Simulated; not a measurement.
# MgB2 (P6/mmm): phonon-mediated transition temperature

Wanted: λ, ω_log and Tc of MgB2 (P6/mmm). The cell shown first is a relaxed one, from steps not shown here.

Program: an electronic-structure code. Level of theory: DFT PBE, scalar-relativistic, plane waves, PseudoDojo norm-conserving pseudopotentials, in the first sound run; inputs show where later runs differ. Results are calculated unless marked as measured.

**Measured values to reproduce.**

“Heat Capacity of MgB2: Evidence for Moderately Strong Coupling Behavior” (2001, arxiv:cond-mat/0102432) reports for MgB2, by relaxation calorimetry (polycrystalline pellet sintered at 850 C in Ta tube under Ar): superconducting transition temperature (Tc from fit of heat capacity anomaly, sample 2) 37.84 ± 0.05 K.

### 1. The cell after earlier relaxation steps

The structure is hexagonal, space group P6/mmm (No. 191). Conventional cell: a = 3.078 Å, b = 3.078 Å, c = 3.517 Å, α = 90.00°, β = 90.00°, γ = 120.00°. Mg has 12 B at 2.50 Å nearest. Nearest to B lie 3 B at 1.78 Å and 6 Mg at 2.50 Å. Farther neighbours are not listed.

### 2. Resistivity: PseudoDojo files

The run that gives the couplings also evaluates McMillan's and Allen and Dynes's formulas and, where asked, the Eliashberg equations, over a range of μ*.

input.yaml

```yaml
crystal:
  lattice:
    - [3.0776282112, 0.0, 0.0]
    - [-1.5388141056, 2.6653042143, 0.0]
    - [0.0, 0.0, 3.5169786476]
  atoms:
    - { symbol: Mg, position: [0.0, 0.0, 0.0] }
    - { symbol: B, position: [0.3333333333, 0.6666666667, 0.5] }
    - { symbol: B, position: [0.6666666667, 0.3333333333, 0.5] }
kpoints:
  mp_grid: { grid: [9, 9, 6] }
hamiltonian:
  xc: pbe
  pseudopotentials: { kind: nc, accuracy: standard }
scf:
  occupations: { method: methfessel_paxton, width: 0.2 }
output:
  eigenvalues: true
phonons:
  method: dfpt
  qmesh: [3, 3, 2]
  temperatures: { t_max: 1000, t_step: 50 }
  qpath:
    path:
      - [[0.0, 0.0, 0.0], [0.5, 0.0, 0.0], [0.33333333, 0.33333333, 0.0], [0.0, 0.0, 0.0], [0.0, 0.0, 0.5], [0.5, 0.0, 0.5], [0.33333333, 0.33333333, 0.5], [0.0, 0.0, 0.5]]
      - [[0.5, 0.0, 0.5], [0.5, 0.0, 0.0]]
      - [[0.33333333, 0.33333333, 0.5], [0.33333333, 0.33333333, 0.0]]
    npoints: 10
  electrical_resistivity:
    mesh: [12, 12, 12]
    temperatures: [20.0, 50.0, 80.0, 100.0, 150.0, 200.0, 273.0, 300.0, 400.0, 500.0, 600.0, 800.0]
  superconductivity: { mesh: [12, 12, 12], eliashberg_equations: false }
```

Launch:

```
$ dft run input.yaml --threads 4 --pin off --max-ram 16384MiB --backend cpu --events-out ev --progress --plain --runs-dir out
```

Numbers of over 12 decimals in the logs are rounded to 6 here.

The program printed:

```text
Warning: phonons: the dynamical matrix that this run interpolates holds no multipole term above the dipole-dipole one, and a site of this crystal is no centre of inversion, so its interpolated transverse optical and acoustic branches and sound speeds can stay off near Gamma, and the density of states and the thermodynamics with them. What a run solves at a wave vector of phonons.qpoints, Gamma apart, where the deck admits one, is free of this, and under fd what a larger phonons.supercell samples
Engine: dft, aarch64-unknown-linux-gnu
Pseudopotentials: kind: nc
Pseudopotential: Mg, nc, valence charge 10, recommended cutoff 1142.878222 eV (normal), Mg.nc.paw (PseudoDojo's, or run here from an input of PseudoDojo's; its table is named by hamiltonian.pseudopotentials.accuracy)
Pseudopotential: B, nc, valence charge 3, recommended cutoff 1034.032677 eV (normal), B.nc.paw (PseudoDojo's, or run here from an input of PseudoDojo's; its table is named by hamiltonian.pseudopotentials.accuracy)
Functional definition: PBE
  parameter kappa = 0.804
  parameter beta = 0.066725
  exchange = pbe_x(kappa = kappa, mu = beta*pi^2/3)
  correlation = pbe_c(beta = beta)
Crystal: 3 atoms, lattice volume = 28.849 Å³
Basis set: ecut = 1142.878222 eV, 2545 PW (Γ), exchange–correlation on 72×72×80 points (8 copies of the dense FFT grid, shifted against one another)
Bands: 12, of which v1, the nominal top of the filled ones, is band 8 counted from 1 (7 counted from 0)
Symmetry: 24 space group operations
k-points: 48 of 486
Non-local potential: Mg, projectors of the file, l = 0: 2, l = 1: 2
Non-local potential: B, projectors of the file, l = 0: 2, l = 1: 2
Initial density: superposition of atomic densities (chi_scale 0.1, normalization cell, long waves kept (reshape's long-wave potential 0.00 eV rms))
Initial wavefunctions: pseudopotential atomic-orbital guess
Functional: x = pbe(κ = 0.804, μ = 0.219515), c = pbe(β = 0.066725)
SCF iter   1: F=—  HF=-1777.773079 eV  |F-HF|=—  |Δ(HF+E_count)|=         —  Δρ=8.02e-2  dr2=3.02e0  ethr=3.10e-3  ⟨swp⟩=5.8  Hψ=3434  notcnv=0
preconditioner: auto → none  [metal: Δε(μ)=0.094 eV  Ē_g=11.722 eV  σ=0.200 eV  W_gap=0.38  n_scr=8 (ndim 8)  ℏωp=19.6 eV  f_vac=0.000  D(μ)=0.20/eV (n_scr^D=0)  sad-step TF]
SCF iter   2: F=—  HF=-1777.097243 eV  |F-HF|=—  |Δ(HF+E_count)|=   6.76e-1  S|Δr|=    0.00e0  Δρ=4.76e-2  dr2=1.19e0  ethr=3.10e-3  ⟨swp⟩=2.4  Hψ=1194  notcnv=0  defer=1
SCF iter   3: F=—  HF=-1776.698984 eV  |F-HF|=—  |Δ(HF+E_count)|=   3.98e-1  S|Δr|=    0.00e0  Δρ=1.10e-2  dr2=4.19e-2  ethr=3.10e-3  ⟨swp⟩=3.2  Hψ=1131  notcnv=0  defer=1
SCF iter   4: F=—  HF=-1776.686054 eV  |F-HF|=—  |Δ(HF+E_count)|=   1.29e-2  S|Δr|=    0.00e0  Δρ=1.09e-3  dr2=3.03e-4  ethr=2.62e-4  ⟨swp⟩=1.5  Hψ=965  notcnv=0  defer=1
SCF iter   5: F=—  HF=-1776.686100 eV  |F-HF|=—  |Δ(HF+E_count)|=   4.58e-5  S|Δr|=    0.00e0  Δρ=3.54e-4  dr2=5.60e-5  ethr=1.89e-6  ⟨swp⟩=2.0  Hψ=716  notcnv=0  defer=1
SCF iter   6: F=—  HF=-1776.686084 eV  |F-HF|=—  |Δ(HF+E_count)|=   1.54e-5  S|Δr|=    0.00e0  Δρ=2.16e-5  dr2=1.14e-7  ethr=3.50e-7  ⟨swp⟩=2.0  Hψ=709  notcnv=0  defer=1
SCF iter   7: F=—  HF=-1776.686083 eV  |F-HF|=—  |Δ(HF+E_count)|=   1.60e-6  S|Δr|=    0.00e0  Δρ=3.15e-6  dr2=1.32e-9  ethr=7.15e-10  ⟨swp⟩=2.8  Hψ=992  notcnv=0  defer=1
SCF iter   8: F=—  HF=-1776.686083 eV  |F-HF|=—  |Δ(HF+E_count)|=  1.36e-11  S|Δr|=    0.00e0  Δρ=3.95e-7  dr2=1.91e-11  ethr=8.25e-12  ⟨swp⟩=2.7  Hψ=944  notcnv=0  defer=1
SCF iter   9: F=-1776.686083 eV  HF=-1776.686083 eV  |F-HF|=4.55e-13  |Δ(HF+E_count)|=  8.19e-12  S|Δr|=    0.00e0  Δρ=4.06e-8  dr2=2.76e-13  ethr=1.00e-12  ⟨swp⟩=6.4  Hψ=2793  notcnv=0
SCF 1 converged in 9 iterations: F = -1776.686083 eV  dr2 = 2.76e-13
Initial density: read from a saved state, or passed on in memory by an earlier SCF of this step, an earlier step, the calling program or the single point that the run made first
iter 1 solved again at ethr=9.39e-8 eV; its pass at ethr=3.10e-3 eV (dr2=1.50e-5 eV) is discarded
[...]
eigensolver tolerance schedule: the retry pair's looser diagonalisation over-reported the residual by 221745.03 of it (diagonalisation noise at an unbounded share of the residual, at the tolerance the schedule requests for it); recorded, not acted on — ethr = c·dr2/N_el stays at c = 1.0e-1
preconditioner: auto → none  [metal: Δε(μ)=0.058 eV  Ē_g=11.214 eV  σ=0.200 eV  W_gap=0.24  n_scr=8 (ndim 8)  ℏωp=19.6 eV  f_vac=0.000  D(μ)=0.95/eV (n_scr^D=8)]
[...]
SCF iter   4: F=-1776.686083 eV  HF=-1776.686083 eV  |F-HF|=2.27e-13  |Δ(HF+E_count)|=  6.82e-13  S|Δr|=    0.00e0  Δρ=1.95e-7  dr2=5.25e-12  ethr=1.00e-12  ⟨swp⟩=3.3  Hψ=1523  notcnv=0
SCF 2 converged in 4 iterations: F = -1776.686083 eV  dr2 = 5.25e-12
phonons: the bands overlap, so this run is a metal and interpolates without the dipole-dipole term. If the crystal is really an insulator or semiconductor, its LO-TO splitting is missing
NSCF: frozen V_eff on 48 k-points
NSCF: frozen V_eff on 100 k-points
DFPT response loops at q = (0, 0, 0) (fractional): preconditioner auto → Kerker (q_TF=auto, 2.473 Å⁻¹) (partly filled bands, converged f_vac=0.000); β = 1.00, the filter's whole step (`scf.mixing.beta` (0.50) is not read by the response loops under this deck's `scf.mixing.preconditioner`; to damp them name `kerker` or `kerker_dos`, under which they read `scf.mixing.beta`, and type it under 1.00, their step now; both keys bind the ground state too); Broyden in place of MSR1
NSCF: frozen V_eff on 200 k-points
DFPT response loops at q = (0, 0, -0.5) (fractional): mixed as the last ones told, above
NSCF: frozen V_eff on 360 k-points
DFPT response loops at q = (0, 0.333333, 0) (fractional): mixed as the last ones told, above
NSCF: frozen V_eff on 360 k-points
DFPT response loops at q = (0, 0.333333, -0.5) (fractional): mixed as the last ones told, above
NSCF: frozen V_eff on 360 k-points
DFPT response loops at q = (0.333333, 0.333333, 0) (fractional): mixed as the last ones told, above
NSCF: frozen V_eff on 360 k-points
DFPT response loops at q = (0.333333, 0.333333, -0.5) (fractional): mixed as the last ones told, above
SCF iter   1: F=—  HF=-1777.773079 eV  |F-HF|=—  |Δ(HF+E_count)|=         —  Δρ=8.02e-2  dr2=3.02e0  ethr=3.10e-3  ⟨swp⟩=5.8  Hψ=3434  notcnv=0
SCF iter   2: F=—  HF=-1777.097243 eV  |F-HF|=—  |Δ(HF+E_count)|=   6.76e-1  S|Δr|=    0.00e0  Δρ=4.76e-2  dr2=1.19e0  ethr=3.10e-3  ⟨swp⟩=2.4  Hψ=1194  notcnv=0  defer=1
[...]
500.00      1.7314e1              no      1.7975e1      1.7975e1      1.5993e1        1.9847e1          1.7501e1
    600.00      2.2021e1              no      2.2867e1      2.2867e1      2.0330e1        2.4997e1          2.2189e1
    800.00      3.1071e1              no      3.2259e1      3.2259e1      2.8695e1        3.4978e1          3.1236e1
  mean free path at 20 K (of a tensor a third of its trace): 3383616 nm by what each carries, 1449351 by the Fermi surface alone
  Hall coefficient in a weak field at 20 K (a third of the trace): -2.659e-10 m³/C (how far it moves between the two finest meshes is not known); by each state's relaxation time: -2.504e-10 m³/C; by a constant relaxation time: 1.535e-11 m³/C
  mean free path at 50 K (of a tensor a third of its trace): 8912 nm by what each carries, 5875 by the Fermi surface alone
  Hall coefficient in a weak field at 50 K (a third of the trace): -9.048e-11 m³/C (how far it moves between the two finest meshes is not known); by each state's relaxation time: -9.825e-11 m³/C; by a constant relaxation time: 1.570e-11 m³/C
  mean free path at 80 K (of a tensor a third of its trace): 905 nm by what each carries, 648 by the Fermi surface alone
  Hall coefficient in a weak field at 80 K (a third of the trace): -3.509e-11 m³/C (how far it moves between the two finest meshes is not known); by each state's relaxation time: -2.529e-11 m³/C; by a constant relaxation time: 1.560e-11 m³/C
  mean free path at 100 K (of a tensor a third of its trace): 361 nm by what each carries, 266 by the Fermi surface alone
  Hall coefficient in a weak field at 100 K (a third of the trace): -1.954e-11 m³/C (how far it moves between the two finest meshes is not known); by each state's relaxation time: -7.621e-12 m³/C; by a constant relaxation time: 1.549e-11 m³/C
  mean free path at 150 K (of a tensor a third of its trace): 88.7 nm by what each carries, 67.7 by the Fermi surface alone
  Hall coefficient in a weak field at 150 K (a third of the trace): -3.642e-12 m³/C (how far it moves between the two finest meshes is not known); by each state's relaxation time: 7.876e-12 m³/C; by a constant relaxation time: 1.529e-11 m³/C
  mean free path at 200 K (of a tensor a third of its trace): 39.4 nm by what each carries, 30.6 by the Fermi surface alone
  Hall coefficient in a weak field at 200 K (a third of the trace): 4.574e-13 m³/C (how far it moves between the two finest meshes is not known); by each state's relaxation time: 1.050e-11 m³/C; by a constant relaxation time: 1.519e-11 m³/C
  mean free path at 273 K (of a tensor a third of its trace): 18.9 nm by what each carries, 15.0 by the Fermi surface alone
  Hall coefficient in a weak field at 273 K (a third of the trace): 9.364e-13 m³/C (how far it moves between the two finest meshes is not known); by each state's relaxation time: 9.495e-12 m³/C; by a constant relaxation time: 1.513e-11 m³/C
  mean free path at 300 K (of a tensor a third of its trace): 15.5 nm by what each carries, 12.5 by the Fermi surface alone
  Hall coefficient in a weak field at 300 K (a third of the trace): 6.437e-13 m³/C (how far it moves between the two finest meshes is not known); by each state's relaxation time: 8.875e-12 m³/C; by a constant relaxation time: 1.511e-11 m³/C
  mean free path at 400 K (of a tensor a third of its trace): 9.18 nm by what each carries, 7.57 by the Fermi surface alone
  Hall coefficient in a weak field at 400 K (a third of the trace): -5.982e-13 m³/C (how far it moves between the two finest meshes is not known); by each state's relaxation time: 6.949e-12 m³/C; by a constant relaxation time: 1.502e-11 m³/C
  mean free path at 500 K (of a tensor a third of its trace): 6.52 nm by what each carries, 5.45 by the Fermi surface alone
  Hall coefficient in a weak field at 500 K (a third of the trace): -1.469e-12 m³/C (how far it moves between the two finest meshes is not known); by each state's relaxation time: 5.721e-12 m³/C; by a constant relaxation time: 1.488e-11 m³/C
  mean free path at 600 K (of a tensor a third of its trace): 5.09 nm by what each carries, 4.29 by the Fermi surface alone
  Hall coefficient in a weak field at 600 K (a third of the trace): -2.082e-12 m³/C (how far it moves between the two finest meshes is not known); by each state's relaxation time: 4.851e-12 m³/C; by a constant relaxation time: 1.467e-11 m³/C
  mean free path at 800 K (of a tensor a third of its trace): 3.59 nm by what each carries, 3.04 by the Fermi surface alone
  Hall coefficient in a weak field at 800 K (a third of the trace): -3.082e-12 m³/C (how far it moves between the two finest meshes is not known); by each state's relaxation time: 3.446e-12 m³/C; by a constant relaxation time: 1.411e-11 m³/C
  the resistivity times a path that all electrons share, by the Fermi surface of the deck's mesh alone (a third of the trace): 9.350e-16 Ω·m²
  not converged in the mesh (λ; λ_tr; the resistivity at 20 K by 84.37 %; the resistivity at 50 K by 31.88 %; the resistivity at 80 K by 38.18 %; the resistivity at 100 K by 36.68 %; the resistivity at 150 K by 24.82 %; the resistivity at 200 K by 22.34 %; the resistivity at 273 K by 22.72 %; the resistivity at 300 K by 22.72 %; the resistivity at 400 K by 22.51 %; the resistivity at 500 K by 22.22 %; the resistivity [...]
  vibrations of 18 cells: unjudged by the run; compare a larger repeat
  the changes of the potential over all sites missed a rigid shift's by 0.00 % (the site terms' by 0.00 %)
  between the force constants' wavevectors the phonons are obtained by Fourier interpolation alone: along a vector of fewer than three repeats the shortest translation of the supercell is 7.034 Å, and under 7.500 Å the phonon self-energy is left out by default: enlarge phonons.supercell (under dfpt, phonons.qmesh)
--- Superconductivity: potentials and phonons of a 3×3×2 supercell ---
  pairing by harmonic phonons, in the closed forms alone; spin fluctuations are left out, and so is spin–orbit coupling
           mesh         λ    ħω_log (meV)  μ* declared at (meV)
       12×12×12    0.8484          47.847               54.782
          6×6×6    0.5955          49.849               58.466
          3×3×3    0.3453          45.294               56.826
  λ by the species' shares of the modes' patterns: Mg 0.1194, B 0.7290
  transition temperature on the deck's mesh (K), isotropic and anisotropic, restricted to the Fermi surface (FSR) and over the full bandwidth (FBW), and the last with the density of states resolved in a narrower window:
        μ*   McMillan   Allen–Dynes      iso. FSR      iso. FBW    aniso. FSR    aniso. FBW  narrow window
      0.08     32.798        34.561             -             -             -             -              -
      0.10     29.203        30.630             -             -             -             -              -
      0.12     25.726        26.876             -             -             -             -              -
      0.13     24.039        25.069             -             -             -             -              -
      0.14     22.389        23.310             -             -             -             -              -
      0.16     19.213        19.943             -             -             -             -              -
      0.20     13.438        13.879             -             -             -             -              -
  not judged without the Eliashberg equations: between neighbouring meshes, the two finest first, λ moves by 29.81 % and 42.02 %
  vibrations of 18 cells: unjudged by the run; compare a larger repeat
  the changes of the potential over all sites missed a rigid shift's by 0.00 % (the site terms' by 0.00 %)
  between the force constants' wavevectors the phonons are obtained by Fourier interpolation alone: along a vector of fewer than three repeats the shortest translation of the supercell is 7.034 Å, and under 7.500 Å the phonon self-energy is left out by default: enlarge phonons.supercell (under dfpt, phonons.qmesh)
[key lines of the parts left out:]
SCF converged after 9 iterations
Free energy (F): -1776.686083 eV
Fermi energy:    9.171996 eV
```

It took 1.9 min on 4 threads of Arm Neoverse V2, shared host; peak memory 1 GiB.

Numbers from this step:

- volume per atom: 9.616 Å³
- metallic on mesh: yes
- gap on the k-mesh: 0 eV
- zero point energy: 0.2604 eV/cell
- share of imaginary modes in the plain interpolation between solved wavevectors: 0
- highest frequency, solved or plainly interpolated: 806.7 cm⁻¹
- Debye temperature (second moment): 937 K
- resistivity at 300 K: 7.557 μΩ cm, mean of the axes
- coupling constant λ: 0.8484
- density of states at the Fermi level: 0.3433 states/eV a spin and cell
- log mean phonon energy ħω_log: 47.85 meV
- transport coupling constant λ_tr: 0.6487, 0.6487, 0.4589 (xx, yy, zz)
- Drude plasma energy: 7.215, 7.215, 6.845 eV (xx, yy, zz)
- resistivity times mean free path: 8.592, 8.592, 10.87 × 10⁻¹⁶ Ω m² (xx, yy, zz)
- second-moment phonon energy ħω₂: 54.78 meV

Transition temperatures:

```
  μ*  McMillan Tc (K)  Allen–Dynes Tc (K)
0.08             32.8                34.6
 0.1             29.2                30.6
0.12             25.7                26.9
0.13               24                25.1
0.14             22.4                23.3
0.16             19.2                19.9
 0.2             13.4                13.9
```

[end of part 1 of 3]

[Logs are printed without paths, hosts, clocks, repeated set-up lines and the standing remarks that a program may print on its own settings, such as how far it seeks lower states.]

[Hosts, paths, dates, database ids (printed as entryN), source tags and the programs' standing remarks are cut or masked in the printed files.]
